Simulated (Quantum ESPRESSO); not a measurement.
# The valence band of TiS2 as photoemission sees it, part 2 of 22

Wanted: projected DOS of TiS2, weighted into photoemission and X-ray emission spectra, at several levels of theory.

Quantum ESPRESSO 7.5; DFT, PBE, plane waves, ultrasoft GBRV pseudopotentials, scalar-relativistic (the session's first sound run).

So far. Step 2 (The base run: self-consistent run): The run ends at a pressure of 0.42 GPa, with forces up to 0.15 eV/Å.

The database entry behind the starting cell is an old determination (1949), so it need not match the best structure at ambient conditions.

### 3. The base run: levels for the DOS

The levels for the density of states are solved on the fixed potential, without another SCF cycle.

The input, nscf.in:

```
&control
  calculation = 'nscf'
  prefix = 'pes'
  outdir = './tmp'
  pseudo_dir = './pp'
  verbosity = 'high'
/
&system
  ibrav = 0
  nat = 3
  ntyp = 2
  ecutwfc = 40.0
  ecutrho = 200.0
  occupations = 'smearing'
  nbnd = 22
  smearing = 'fd'
  degauss = 0.00147
/
&electrons
  conv_thr = 1.8e-08
  mixing_beta = 0.5
  electron_maxstep = 120
  diago_full_acc = .true.
/
ATOMIC_SPECIES
Ti 47.8670 ti_pbe_v1.4.uspp.F.UPF
S 32.0600 s_pbe_v1.4.uspp.F.UPF
CELL_PARAMETERS angstrom
 3.412000000 0.000000000 0.000000000
 -1.706000000 2.954878678 0.000000000
 0.000000000 0.000000000 5.695000000
ATOMIC_POSITIONS crystal
Ti 0.000000000 0.000000000 0.000000000
S 0.666666667 0.333333333 0.750000000
S 0.333333333 0.666666667 0.250000000
K_POINTS automatic
12 12 8 0 0 0
```

Launch:

```console
$ OMP_NUM_THREADS=1 mpirun -n 4 pw.x -nk 4 -in nscf.in > nscf.out
```

What it wrote:

```text
[banner, memory and clock lines left out]
Program PWSCF v.7.5 starts

          URL

     Atomic positions and unit cell read from directory:
     ./tmp/pes.save/

     Message from routine setup:
     using ibrav=0 with symmetry is DISCOURAGED, use correct ibrav instead

     G-vector sticks info

     bravais-lattice index     =            0
     lattice parameter (alat)  =       6.4477  a.u.
     unit-cell volume          =     387.4708 (a.u.)^3
     number of atoms/cell      =            3
     number of atomic types    =            2
     number of electrons       =        24.00
     number of Kohn-Sham states=           22
     kinetic-energy cutoff     =      40.0000  Ry
     charge density cutoff     =     200.0000  Ry
     Exchange-correlation=  SLA  PW   PBX  PBC
                           (   1   4   3   4   0   0   0)

     celldm(1)=   6.447746  celldm(2)=   0.000000  celldm(3)=   0.000000
     celldm(4)=   0.000000  celldm(5)=   0.000000  celldm(6)=   0.000000

     crystal axes: (cart. coord. in units of alat)
               a(1) = (   1.000000   0.000000   0.000000 )
               a(2) = (  -0.500000   0.866025   0.000000 )
               a(3) = (   0.000000   0.000000   1.669109 )

     reciprocal axes: (cart. coord. in units 2 pi/alat)
               b(1) = (  1.000000  0.577350 -0.000000 )
               b(2) = (  0.000000  1.154701  0.000000 )
               b(3) = (  0.000000 -0.000000  0.599122 )

     PseudoPot. # 1 for Ti read from file:
     ./pp/ti_pbe_v1.4.uspp.F.UPF
     Pseudo is Ultrasoft + core correction, Zval = 12.0
     Generated by new atomic code, or converted to UPF format
     Using radial grid of  851 points,  6 beta functions with:
                l(1) =   0
                l(2) =   0
                l(3) =   1
                l(4) =   1
                l(5) =   2
                l(6) =   2
     Q(r) pseudized with  6 coefficients,  rinner =    1.000   1.000   1.000
                                                       1.000   1.000

     PseudoPot. # 2 for S  read from file:
     ./pp/s_pbe_v1.4.uspp.F.UPF
     Pseudo is Ultrasoft + core correction, Zval =  6.0
     Generated by new atomic code, or converted to UPF format
     Using radial grid of  907 points,  6 beta functions with:
                l(1) =   0
                l(2) =   0
                l(3) =   1
                l(4) =   1
                l(5) =   2
                l(6) =   2
     Q(r) pseudized with  8 coefficients,  rinner =    1.300   1.300   1.300
                                                       1.300   1.300

     atomic species   valence    mass     pseudopotential
     Ti               12.00    47.86700     Ti( 1.00)
     S                 6.00    32.06000     S ( 1.00)

     12 Sym. Ops., with inversion, found

                                    s                        frac. trans.

      isym =  1     identity

 cryst.   s( 1) = (     1          0          0      )
                  (     0          1          0      )
                  (     0          0          1      )

 cart.    s( 1) = (  1.0000000  0.0000000  0.0000000 )
                  (  0.0000000  1.0000000  0.0000000 )
                  (  0.0000000  0.0000000  1.0000000 )

      isym =  2     180 deg rotation - cart. axis [1,0,0]

 cryst.   s( 2) = (     1          0          0      )
                  (    -1         -1          0      )
                  (     0          0         -1      )

 cart.    s( 2) = (  1.0000000  0.0000000  0.0000000 )
                  (  0.0000000 -1.0000000  0.0000000 )
                  (  0.0000000  0.0000000 -1.0000000 )

      isym =  3     120 deg rotation - cryst. axis [0,0,1]

 cryst.   s( 3) = (     0          1          0      )
                  (    -1         -1          0      )
                  (     0          0          1      )

 cart.    s( 3) = ( -0.5000000 -0.8660254  0.0000000 )
                  (  0.8660254 -0.5000000  0.0000000 )
                  (  0.0000000  0.0000000  1.0000000 )

      isym =  4     120 deg rotation - cryst. axis [0,0,-1]

 cryst.   s( 4) = (    -1         -1          0      )
                  (     1          0          0      )
                  (     0          0          1      )

 cart.    s( 4) = ( -0.5000000  0.8660254  0.0000000 )
                  ( -0.8660254 -0.5000000  0.0000000 )
                  (  0.0000000  0.0000000  1.0000000 )

      isym =  5     180 deg rotation - cryst. axis [0,1,0]

 cryst.   s( 5) = (    -1         -1          0      )
[...]
cart.    s( 5) = ( -0.5000000 -0.8660254  0.0000000 )
[...]
isym =  6     180 deg rotation - cryst. axis [1,1,0]

 cryst.   s( 6) = (     0          1          0      )
[...]
cart.    s( 6) = ( -0.5000000  0.8660254  0.0000000 )
[...]
isym =  7     inversion

 cryst.   s( 7) = (    -1          0          0      )
[...]
cart.    s( 7) = ( -1.0000000  0.0000000  0.0000000 )
[...]
isym =  8     inv. 180 deg rotation - cart. axis [1,0,0]

 cryst.   s( 8) = (    -1          0          0      )
[...]
cart.    s( 8) = ( -1.0000000  0.0000000  0.0000000 )
[...]
isym =  9     inv. 120 deg rotation - cryst. axis [0,0,1]

 cryst.   s( 9) = (     0         -1          0      )
[...]
cart.    s( 9) = (  0.5000000  0.8660254  0.0000000 )
[...]
isym = 10     inv. 120 deg rotation - cryst. axis [0,0,-1]

 cryst.   s(10) = (     1          1          0      )
[...]
cart.    s(10) = (  0.5000000 -0.8660254  0.0000000 )
[...]
isym = 11     inv. 180 deg rotation - cryst. axis [0,1,0]

 cryst.   s(11) = (     1          1          0      )
                  (     0         -1          0      )
                  (     0          0          1      )

 cart.    s(11) = (  0.5000000  0.8660254  0.0000000 )
                  (  0.8660254 -0.5000000  0.0000000 )
                  (  0.0000000  0.0000000  1.0000000 )

      isym = 12     inv. 180 deg rotation - cryst. axis [1,1,0]

 cryst.   s(12) = (     0         -1          0      )
                  (    -1          0          0      )
                  (     0          0          1      )

 cart.    s(12) = (  0.5000000 -0.8660254  0.0000000 )
                  ( -0.8660254 -0.5000000  0.0000000 )
                  (  0.0000000  0.0000000  1.0000000 )

   Cartesian axes

     site n.     atom                  positions (alat units)
         1        Ti     tau(   1) = (   0.0000000   0.0000000   0.0000000  )
[...]
11.2239  14.4854  15.7542  17.0460  17.7871  18.5055

     occupation numbers
[...]
0.0000   0.0000   0.0000   0.0000   0.0000   0.0000

          k = 0.0000 0.0962 0.2247 (  1664 PWs)   bands (ev):

[...]
occupation numbers
[...]
k = 0.0000 0.0962-0.2996 (  1660 PWs)   bands (ev):

[...]
occupation numbers
[...]
k = 0.0000 0.1925 0.0000 (  1669 PWs)   bands (ev):

[...]
occupation numbers
[...]
k = 0.0000 0.1925 0.0749 (  1668 PWs)   bands (ev):

[...]
occupation numbers
[...]
k = 0.0000 0.1925 0.1498 (  1662 PWs)   bands (ev):

[...]
occupation numbers
[...]
k = 0.0000 0.1925 0.2247 (  1666 PWs)   bands (ev):

[...]
occupation numbers
[...]
k = 0.0000 0.1925-0.2996 (  1664 PWs)   bands (ev):

[...]
occupation numbers
[...]
k = 0.0000 0.2887 0.0000 (  1661 PWs)   bands (ev):

[...]
occupation numbers
[...]
k = 0.0000 0.2887 0.0749 (  1664 PWs)   bands (ev):

[...]
k = 0.0000 0.2887 0.1498 (  1672 PWs)   bands (ev):

[...]
k = 0.0000 0.2887 0.2247 (  1662 PWs)   bands (ev):

[...]
k = 0.0000 0.2887-0.2996 (  1656 PWs)   bands (ev):

[...]
k = 0.0000 0.3849-0.2996 (  1664 PWs)   bands (ev):

[...]
k = 0.0000 0.4811-0.2996 (  1660 PWs)   bands (ev):

[...]
k = 0.0000-0.5774 0.0000 (  1638 PWs)   bands (ev):

[...]
k = 0.0000-0.5774 0.0749 (  1632 PWs)   bands (ev):

[...]
k = 0.0000-0.5774 0.1498 (  1640 PWs)   bands (ev):

[...]
k = 0.0000-0.5774 0.2247 (  1660 PWs)   bands (ev):

[...]
k = 0.0000-0.5774-0.2996 (  1652 PWs)   bands (ev):

[...]
k = 0.0833 0.1443-0.2996 (  1664 PWs)   bands (ev):

[...]
k = 0.0833 0.2406-0.2996 (  1666 PWs)   bands (ev):

[...]
k = 0.0833 0.3368-0.2996 (  1664 PWs)   bands (ev):

[...]
k = 0.0833 0.4330-0.2996 (  1660 PWs)   bands (ev):

[...]
k = 0.0833 0.5292-0.2996 (  1652 PWs)   bands (ev):

[...]
k = 0.1667 0.2887-0.2996 (  1654 PWs)   bands (ev):

[...]
k = 0.1667 0.3849-0.2996 (  1658 PWs)   bands (ev):

[...]
k = 0.1667 0.4811-0.2996 (  1652 PWs)   bands (ev):

[...]
k = 0.1667 0.5774-0.2996 (  1642 PWs)   bands (ev):

[...]
k = 0.2500 0.4330-0.2996 (  1642 PWs)   bands (ev):

[...]
k = 0.2500 0.5292 0.0000 (  1651 PWs)   bands (ev):

[...]
k = 0.2500 0.5292 0.0749 (  1648 PWs)   bands (ev):

[...]
k = 0.2500 0.5292 0.1498 (  1649 PWs)   bands (ev):

[...]
k = 0.2500 0.5292 0.2247 (  1654 PWs)   bands (ev):

[...]
k = 0.3333 0.5774 0.0000 (  1668 PWs)   bands (ev):

[...]
k = 0.3333 0.5774 0.0749 (  1659 PWs)   bands (ev):

[...]
k = 0.3333 0.5774 0.1498 (  1653 PWs)   bands (ev):

[...]
k = 0.3333 0.5774 0.2247 (  1650 PWs)   bands (ev):

[...]
k = 0.0000 0.2887-0.1498 (  1672 PWs)   bands (ev):

[...]
k = 0.0000 0.2887-0.2247 (  1662 PWs)   bands (ev):

[...]
k = 0.0000 0.3849-0.0749 (  1659 PWs)   bands (ev):

[...]
k = 0.0000 0.3849-0.1498 (  1655 PWs)   bands (ev):

[...]
k = 0.0000 0.3849-0.2247 (  1655 PWs)   bands (ev):

[...]
k = 0.0000 0.4811-0.0749 (  1645 PWs)   bands (ev):

[...]
k = 0.0000 0.4811-0.1498 (  1653 PWs)   bands (ev):

[...]
k = 0.0000 0.4811-0.2247 (  1652 PWs)   bands (ev):

[...]
k =-0.0833 0.2406-0.0749 (  1669 PWs)   bands (ev):

[...]
k =-0.0833 0.2406-0.1498 (  1668 PWs)   bands (ev):

[...]
k =-0.0833 0.2406-0.2247 (  1663 PWs)   bands (ev):

[...]
k =-0.0833 0.3368-0.0749 (  1656 PWs)   bands (ev):

[...]
k =-0.0833 0.3368-0.1498 (  1662 PWs)   bands (ev):

[...]
k =-0.0833 0.3368-0.2247 (  1663 PWs)   bands (ev):

[...]
k =-0.0833 0.4330-0.0749 (  1645 PWs)   bands (ev):

[...]
k =-0.0833 0.4330-0.1498 (  1649 PWs)   bands (ev):

[...]
k =-0.0833 0.4330-0.2247 (  1651 PWs)   bands (ev):

[...]
k =-0.0833 0.5292-0.0749 (  1641 PWs)   bands (ev):

[...]
k =-0.0833 0.5292-0.1498 (  1650 PWs)   bands (ev):

[...]
k =-0.0833 0.5292-0.2247 (  1649 PWs)   bands (ev):

[...]
k =-0.1667 0.3849-0.0749 (  1657 PWs)   bands (ev):

[...]
k =-0.1667 0.3849-0.1498 (  1651 PWs)   bands (ev):

[...]
occupation numbers
[...]
k =-0.1667 0.3849-0.2247 (  1649 PWs)   bands (ev):

[...]
occupation numbers
[...]
k =-0.1667 0.4811-0.0749 (  1649 PWs)   bands (ev):

[...]
occupation numbers
[...]
k =-0.1667 0.4811-0.1498 (  1643 PWs)   bands (ev):

[...]
occupation numbers
[...]
k =-0.1667 0.4811-0.2247 (  1646 PWs)   bands (ev):

[...]
11.8512  14.5111  15.9481  16.5398  17.2671  17.5136

     occupation numbers
[...]
0.0000   0.0000   0.0000   0.0000   0.0000   0.0000

          k =-0.2500 0.5292-0.0749 (  1648 PWs)   bands (ev):

[...]
11.2196  14.6828  16.5393  17.2013  17.7047  18.2531

     occupation numbers
[...]
0.0000   0.0000   0.0000   0.0000   0.0000   0.0000

          k =-0.2500 0.5292-0.1498 (  1649 PWs)   bands (ev):

   -49.8277 -26.1261 -26.0892 -26.0399  -4.1212  -4.0780   3.2144   3.5928
     4.2670   5.0349   5.4371   5.5736   8.9022   9.3102   9.5168  10.8424
    11.4663  14.9757  16.1304  16.7936  17.3838  18.1943

     occupation numbers
     1.0000   1.0000   1.0000   1.0000   1.0000   1.0000   1.0000   1.0000
     1.0000   1.0000   1.0000   1.0000   0.0000   0.0000   0.0000   0.0000
     0.0000   0.0000   0.0000   0.0000   0.0000   0.0000

          k =-0.2500 0.5292-0.2247 (  1654 PWs)   bands (ev):

   -49.8277 -26.1261 -26.0892 -26.0399  -4.1303  -4.0649   3.1855   3.4705
     4.3628   4.9082   5.5611   5.7007   8.8417   9.2484   9.4635  10.9944
    11.6844  15.0337  15.9639  16.5009  17.3134  18.0918

     occupation numbers
     1.0000   1.0000   1.0000   1.0000   1.0000   1.0000   1.0000   1.0000
     1.0000   1.0000   1.0000   1.0000   0.0000   0.0000   0.0000   0.0000
     0.0000   0.0000   0.0000   0.0000   0.0000   0.0000

     the Fermi energy is     7.8108 ev
     (compare with:     7.8161 eV, computed in scf)

     XML data file, pseudopotentials, collected wavefunctions

                                        0.00s GPU  (    1865 calls)
```

It took 12 s on 4 MPI ranks of Intel Xeon Platinum 8488C (Sapphire Rapids), shared host.

This step gave:

```
Fermi energy : 7.811 eV
```

(Continued in part 3 of 22.)

[Logs are printed without paths, hosts, clocks, repeated set-up lines and the standing remarks that a program may print on its own settings, such as how far it seeks lower states.]

[Hosts, paths, dates, database ids (printed as entryN), source tags and the programs' standing remarks are cut or masked in the printed files.]

[Maps of the electrostatic potential energy from the unnamed code leave out the sawtooth potential of an applied field or a dipole correction, so their vacuum need not be flat; work functions include it.]

[Peak lists hold at most the 14 tallest peaks of each spectrum; further lines can be left out.]
